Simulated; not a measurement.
**Na_i (void) in C (Fd-3m), charge +1**

How does the lattice of C (Fd-3m) respond to Na_i (void) at charge +1, and which states lie at the filling edge? The model is a cell of 128 host atoms with 1 Na put in.

Main program and level: unnamed code; plane-wave PAW DFT, PBEsol; relaxation and single points of a defect supercell at fixed charge in a uniform background.

## 1. Starting point

The cell holds 129 atoms: 128 C and 1 Na. Cell: a = 10.052 Å, b = 10.052 Å, c = 10.052 Å, α = 60.0°, β = 60.0°, γ = 60.0°. It derives from C (space group Fd-3m). Nearest the centre at fractional (0.188, 0.688, 0.688): Na129 at 0.00 Å, C61 at 1.54 Å, C55 at 1.54 Å, C31 at 1.54 Å, C63 at 1.54 Å, C54 at 1.78 Å, C56 at 1.78 Å, C62 at 1.78 Å. The cell carries charge +1.

Screening for the image-charge correction: ε∞ = 5.87, ε0 = 5.87, from a response run on this crystal (DFPT, PBEsol) at that run's own cell.

The cell's shortest repeat is 10.1 Å.

## 2. Geometry, PBEsol

Random displacements of about 0.05 Å break the site symmetry at the start, so that the relaxation can reach a distorted minimum if there is one. Forces are taken at one point at (¼, ¼, ¼). The cell holds 1 electron fewer than the neutral one, with a uniform background that keeps it neutral on the whole.

Input file qp1.relax/input.yaml:

```yaml
crystal:
  lattice:
    - [0.0, 1.77688093, 1.77688093]
    - [1.77688093, 0.0, 1.77688093]
    - [1.77688093, 1.77688093, 0.0]
  atoms:
    - { symbol: C, position: [0.0, 0.0, 0.0] }
    - { symbol: C, position: [0.25, 0.25, 0.25] }
  supercell: [4, 4, 4]
  defects:
    - { interstitial: { symbol: Na, position: [0.1875, 0.6875, 0.6875] } }
total_charge: 1
basis:
  ecutwfc: 420
  xc_grid: 2
hamiltonian:
  xc: pbesol
  pseudopotentials: { kind: paw, paw: { folder: soft_1 }, xc_functional: pbe }
kpoints:
  mp_grid: { grid: [1, 1, 1], shift: [0.25, 0.25, 0.25] }
scf:
  occupations: { method: fixed }
  max_iter: 80
output:
  forces: true
  charged_corrections: { epsilon: 5.87, static_epsilon: 5.87 }
relax:
  f_tol: 0.02
  max_steps: 80
  random_displacement: { amplitude: 0.05, seed: 1312 }
checkpoint:
  write: "../qp1.relax.run"
  compress: false
  write_wavefunctions: true
  write_every: 100000
```

On the command line:

```bash
> dft run input.yaml --threads 4 --pin off --max-ram 7536MiB --backend cpu --events-out ev --progress --plain --runs-dir out
```

Numbers of over 12 decimals in the logs are rounded to 6 here.

The program printed:

```text
[... repeated set-up lines and file paths are left out, and long positions are rounded to six places ...]
Engine: dft, aarch64-unknown-linux-gnu
Pseudopotentials: kind: paw
Pseudopotential: C, paw, valence charge 4, recommended cutoff 420 eV (normal), soft_1/C.paw
Pseudopotential: Na, paw, valence charge 9, recommended cutoff 420 eV (normal), soft_1/Na.paw
Functional definition: PBEsol
  exchange = pbesol_x
  correlation = pbesol_c
Crystal: 129 atoms, lattice volume = 718.100 Å³
Basis set: ecut = 420 eV, 14163 PW (Γ), exchange–correlation on 144×144×144 points (8 copies of the dense FFT grid, shifted against one another)
Bands: 389, of which v1, the nominal top of the filled ones, is band 260 counted from 1 (259 counted from 0)
Symmetry: 1 space group operations
k-points: 1
Non-local potential: C, projectors of the file, l = 0: 2, l = 1: 2, l = 2: 1
Non-local potential: Na, projectors of the file, l = 0: 3, l = 1: 2, l = 2: 1
PAW form: soft (Blöchl's): semilocal exchange-correlation on the pseudo side does not see the compensation charge
PAW frozen core: C, regenerated for the run's functional, and the local potential with it (the file was generated under x = pbe(κ = 0.804, μ = 0.219515), c = pbe(β = 0.066725))
PAW frozen core: Na, regenerated for the run's functional, and the local potential with it (the file was generated under x = pbe(κ = 0.804, μ = 0.219515), c = pbe(β = 0.066725))
PAW one-centre angular grid: C, 110 points (default); XC on 64 Gauss nodes
PAW one-centre angular grid: Na, 110 points (default); XC on 64 Gauss nodes
Initial density: superposition of atomic densities (chi_scale 0.1, normalization cell, long waves kept (reshape's long-wave potential 0.26 eV rms))
Initial wavefunctions: pseudopotential atomic-orbital guess
Functional: x = pbesol(κ = 0.804, μ = 0.123457), c = pbesol(β = 0.046)
SCF iter   1: F=—  HF=-33076.469914 eV  |F-HF|=—  |Δ(HF+E_count)|=         —  Δρ=1.45e-1  dr2=1.19e2  ethr=3.10e-3  ⟨swp⟩=5.0  Hψ=1314  notcnv=0  defer=126
preconditioner: auto → Resta (q_TF=auto, 2.585 Å⁻¹)  ε∞=4.3  [insulator: Δε(μ)=3.549 eV  Ē_g=17.162 eV  n_scr=180 (ndim 8)  ℏωp=31.4 eV  f_vac=0.000  ε∞_Penn≈4.3]
SCF iter   2: F=—  HF=-33044.494178 eV  |F-HF|=—  |Δ(HF+E_count)|=    3.20e1  Δρ=7.77e-2  dr2=3.33e1  ethr=3.10e-3  ⟨swp⟩=3.0  Hψ=669  notcnv=0  defer=124
SCF iter   3: F=—  HF=-33031.867532 eV  |F-HF|=—  |Δ(HF+E_count)|=    1.26e1  Δρ=7.99e-3  dr2=3.06e-1  ethr=3.10e-3  ⟨swp⟩=3.0  Hψ=539  notcnv=0  defer=125
SCF iter   4: F=—  HF=-33031.939126 eV  |F-HF|=—  |Δ(HF+E_count)|=   7.16e-2  Δρ=2.74e-3  dr2=2.75e-2  ethr=5.89e-5  ⟨swp⟩=3.0  Hψ=533  notcnv=0  defer=127
SCF iter   5: F=—  HF=-33031.954032 eV  |F-HF|=—  |Δ(HF+E_count)|=   1.49e-2  Δρ=5.47e-4  dr2=1.61e-3  ethr=5.29e-6  ⟨swp⟩=3.0  Hψ=533  notcnv=0  defer=127
SCF iter   6: F=—  HF=-33031.953603 eV  |F-HF|=—  |Δ(HF+E_count)|=   4.29e-4  Δρ=1.10e-4  dr2=5.96e-5  ethr=3.10e-7  ⟨swp⟩=2.0  Hψ=613  notcnv=0  defer=127
SCF iter   7: F=-33031.953625 eV  HF=-33031.953625 eV  |F-HF|=1.84e-8  |Δ(HF+E_count)|=   2.15e-5  Δρ=2.52e-5  dr2=2.34e-6  ethr=1.92e-9  ⟨swp⟩=4.0  Hψ=1171  notcnv=0
SCF 1 converged in 7 iterations: F = -33031.953625 eV  dr2 = 2.34e-6
  greatest PAW one-centre occupation: 1.073 electrons in one spin orbital (limit 2), on the Na atom at site 128 (counted from 0), in its partial waves of l = 1
relax step   1: F+E_penalty+E_count = -33031.95362464 eV  Δ(F+E_penalty+E_count) = +0.000e0 eV  max|allowed force component| = 8.591e0 eV/Å  Δτ_max = 0.0000 Å  (7 SCF iters, dr2 threshold 1.00e-5 eV, accepted)
[... the SCF cycles and remarks between the steps are left out from here to the last step ...]
relax step   2: F+E_penalty+E_count = -33040.81445797 eV  Δ(F+E_penalty+E_count) = -8.861e0 eV  max|allowed force component| = 4.979e0 eV/Å  Δτ_max = 0.0802 Å  (5 SCF iters, dr2 threshold 1.00e-4 eV, accepted)
relax step   3: F+E_penalty+E_count = -33043.96463565 eV  Δ(F+E_penalty+E_count) = -3.150e0 eV  max|allowed force component| = 4.394e-1 eV/Å  Δτ_max = 0.1113 Å  (5 SCF iters, dr2 threshold 1.00e-4 eV, accepted)
relax step   4: F+E_penalty+E_count = -33043.97721965 eV  Δ(F+E_penalty+E_count) = -1.258e-2 eV  max|allowed force component| = 1.796e-1 eV/Å  Δτ_max = 0.0118 Å  (4 SCF iters, dr2 threshold 1.21e-5 eV, accepted)
relax step   5: F+E_penalty+E_count = -33043.97759761 eV  Δ(F+E_penalty+E_count) = -3.780e-4 eV  max|allowed force component| = 1.148e-1 eV/Å  Δτ_max = 0.0101 Å  (4 SCF iters, dr2 threshold 2.02e-6 eV, accepted)
relax step   6: F+E_penalty+E_count = -33043.97963172 eV  Δ(F+E_penalty+E_count) = -2.034e-3 eV  max|allowed force component| = 2.380e-2 eV/Å  Δτ_max = 0.0051 Å  (4 SCF iters, dr2 threshold 2.21e-6 eV, accepted)
SCF iter   1: F=—  HF=-33043.980340 eV  |F-HF|=—  |Δ(HF+E_count)|=         —  Δρ=6.11e-5  dr2=1.82e-5  ethr=2.55e-8  ⟨swp⟩=4.0  Hψ=728  notcnv=0  defer=127
SCF iter   2: F=—  HF=-33043.979660 eV  |F-HF|=—  |Δ(HF+E_count)|=   6.80e-4  Δρ=2.97e-5  dr2=3.42e-6  ethr=3.50e-9  ⟨swp⟩=2.0  Hψ=655  notcnv=0  defer=124
SCF iter   3: F=—  HF=-33043.979659 eV  |F-HF|=—  |Δ(HF+E_count)|=   1.03e-6  Δρ=5.08e-6  dr2=1.13e-7  ethr=6.59e-10  ⟨swp⟩=2.0  Hψ=524  notcnv=0  defer=124
SCF iter   4: F=-33043.979659 eV  HF=-33043.979659 eV  |F-HF|=2.34e-9  |Δ(HF+E_count)|=   2.51e-8  Δρ=1.07e-6  dr2=6.67e-9  ethr=1.92e-11  ⟨swp⟩=3.0  Hψ=913  notcnv=0
SCF 7 converged in 4 iterations: F = -33043.979659 eV  dr2 = 6.67e-9
relax step   7: F+E_penalty+E_count = -33043.97965892 eV  Δ(F+E_penalty+E_count) = -2.721e-5 eV  max|allowed force component| = 1.963e-2 eV/Å  Δτ_max = 0.0004 Å  (4 SCF iters, accepted)
NSCF: frozen V_eff on 1 k-points
the band table was solved once a step of the walk had ended and its energy, with any forces and stress, was formed, with the checks that follow a solve (1862 applications of the Hamiltonian). They found nothing against the state; [...]
SCF converged after 4 iterations
Free energy (F): -33043.979659 eV
Harris-Foulkes:  -33043.979659 eV  (|F-HF|=2.34e-9)
Internal energy: -33043.979659 eV  (E = F + TS)
E sigma→0 (E₀):  -33043.979659 eV
Fermi energy:    13.494413 eV
--- Per-component energies (eV) ---
  E_band       = 2227.160167
  E_kinetic    = 11669.429359
  E_local      = -8386.633670  (includes V_loc(G=0)·N_el)
  E_nonlocal   = 3230.793395
  E_hartree    = 2193.629132
  E_xc         = -6112.482291
  E_vxc        = -7575.152012  (∫ρ·V_xc dr)
  E_paw        = -12584.601833  (= ΣΔE_a)
  E_vpaw       = -1098.537812  (= ΣTr[D̂ρ^β])
  E_aug_tail   = 0.002586  (compensation charges beyond the density's cutoff)
  E_ewald      = -23056.871892
  E_core_change = 2.755556  (= ΣΔE_core)
  E_smearing   = -0.000000  (= −TS)
  E_closure    = 0.000000  (closes the sum)
  E_deformation_potential = 22.127247  (in the stress; not in F)
  Σ components = -33043.979659   (vs F -33043.979659, Δ=0.00e0)
--- Forces (eV/Å), atoms counted from 1 ---
  atom   1  C      0.00199212    -0.00086319     0.00105175
  atom   2  C      0.00088228    -0.00042346     0.00060114
  [... 27 atoms left out ...]
  atom  30  C     -0.00133372     0.00078916    -0.00201948
  atom  31  C     -0.00490473    -0.00329163     0.00443484
  atom  32  C     -0.00046206     0.00332222     0.00175284
  [... 21 atoms left out ...]
  atom  54  C      0.00116894    -0.00315343     0.00017386
  atom  55  C     -0.00021824     0.00014495     0.00625859
  atom  56  C     -0.00198584    -0.00117804    -0.00140210
  [... 4 atoms left out ...]
  atom  61  C      0.00057945     0.00482848     0.00062709
  atom  62  C     -0.00023756     0.00086201    -0.00090032
  atom  63  C     -0.00271923    -0.00698841     0.00304927
  [... 65 atoms left out ...]
  atom 129  Na     0.00768157     0.00480059    -0.01962697
  max |Σ_I F_I| component: 3.98e-5 eV/Å
--- Charged-cell corrections in eV (Makov–Payne, q = +1.000 e, ε = 5.870) ---
  F (periodic)     = -33043.979659  (uncorrected; the corrections below are reported, never added to it)
  E_corr1          = +0.395605  (monopole, q²α_M/2εL)
  F Makov-Payne    = -33043.584054  (F + E_corr1; no measured alignment; for a localised charge, not one spread in a band: unchecked)
  no potential alignment in this run, which stands beside a crystal: run the host's input off dft write-host-input, and read the two finished runs by dft place-levels (neither reads a slab, a wire or a sheet, whose cell leaves a vacuum)
--- Band table (eV) ---
  k-point 0: bands = ["-38.5492", "-11.4174", "-11.4062", "-11.4043", [... 381 left out ...] "24.5528", "24.6402", "24.6565", "24.6567"]
--- Relaxed structure (7 steps of the walk, 7 accepted, 0 SCFs on fresh bases) ---
  F+E_penalty+E_count = -33043.97965892 eV   max|allowed force component| = 1.963e-2 eV/Å
  atoms:
    - { symbol: C, position: [7.332692606977865e-5, 0.000269, 4.727703365060975e-5] }
    - { symbol: C, position: [0.062733, 0.062478, 0.062249] }
    [... 27 atoms left out ...]
    - { symbol: C, position: [0.054238, 0.820899, 0.553403] }
    - { symbol: C, position: [-0.021540, 0.756995, 0.756826] }
    - { symbol: C, position: [0.054425, 0.821144, 0.820941] }
    [... 21 atoms left out ...]
    - { symbol: C, position: [0.321475, 0.553642, 0.553409] }
    - { symbol: C, position: [0.257567, 0.477865, 0.756813] }
    - { symbol: C, position: [0.321731, 0.553860, 0.820947] }
    [... 4 atoms left out ...]
    - { symbol: C, position: [0.257599, 0.757046, 0.477568] }
    - { symbol: C, position: [0.321764, 0.821188, 0.553590] }
    - { symbol: C, position: [0.257930, 0.757329, 0.757172] }
    [... 65 atoms left out ...]
    - { symbol: Na, position: [0.188097, 0.687492, 0.687122] }
```

It took 1.7 min on 4 threads of Arm Neoverse V1, shared host; peak memory 1.9 GiB.

Step by step:

| step | energy less that of the first step (eV) | largest force component (eV/Å) |
| --- | --- | --- |
| 1 | 0.0000 | 8.5912 |
| 2 | -8.8608 | 4.9794 |
| 3 | -12.0110 | 0.4394 |
| 4 | -12.0236 | 0.1796 |
| 5 | -12.0240 | 0.1148 |
| 6 | -12.0260 | 0.0238 |
| 7 | -12.0260 | 0.0196 |

The atoms that moved most (Å, from the sites as typed, ahead of the random displacement, the mean shift of all atoms taken out):

| atom | dx | dy | dz | length |
| --- | --- | --- | --- | --- |
| C63 | 0.107 | 0.107 | 0.106 | 0.185 |
| C61 | -0.106 | -0.106 | 0.102 | 0.181 |
| C55 | -0.105 | 0.102 | -0.106 | 0.181 |
| C31 | 0.102 | -0.105 | -0.105 | 0.180 |
| C62 | 0.002 | 0.002 | 0.125 | 0.126 |
| C56 | 0.002 | 0.125 | 0.002 | 0.125 |
| C32 | 0.125 | 0.002 | 0.002 | 0.125 |
| C54 | -0.124 | -0.001 | -0.001 | 0.124 |

The largest force component ends at 0.0196 eV/Å, within the tolerance of 0.02 eV/Å. The energy fell by 12.03 eV, counted from the randomly displaced start.

Neighbours of Na129 at the end:

| atom | distance (Å) |
| --- | --- |
| C61 | 1.720 |
| C55 | 1.720 |
| C31 | 1.721 |
| C63 | 1.721 |
| C62 | 1.900 |
| C56 | 1.901 |
| C32 | 1.901 |
| C54 | 1.902 |
| C30 | 1.902 |
| C24 | 1.902 |

(Continued in part 2 of 2.)

[Logs are printed without paths, hosts, clocks, repeated set-up lines and the standing remarks that a program may print on its own settings, such as how far it seeks lower states.]

[Hosts, paths, dates, database ids (printed as entryN), source tags and the programs' standing remarks are cut or masked in the printed files.]

[A defect's name tells the site on which it was built; relaxed atoms can leave that site.]

[For some hosts the program warned that the k-mesh of the response run may be too coarse for force constants and the static dielectric constant; such warnings are not shown here.]
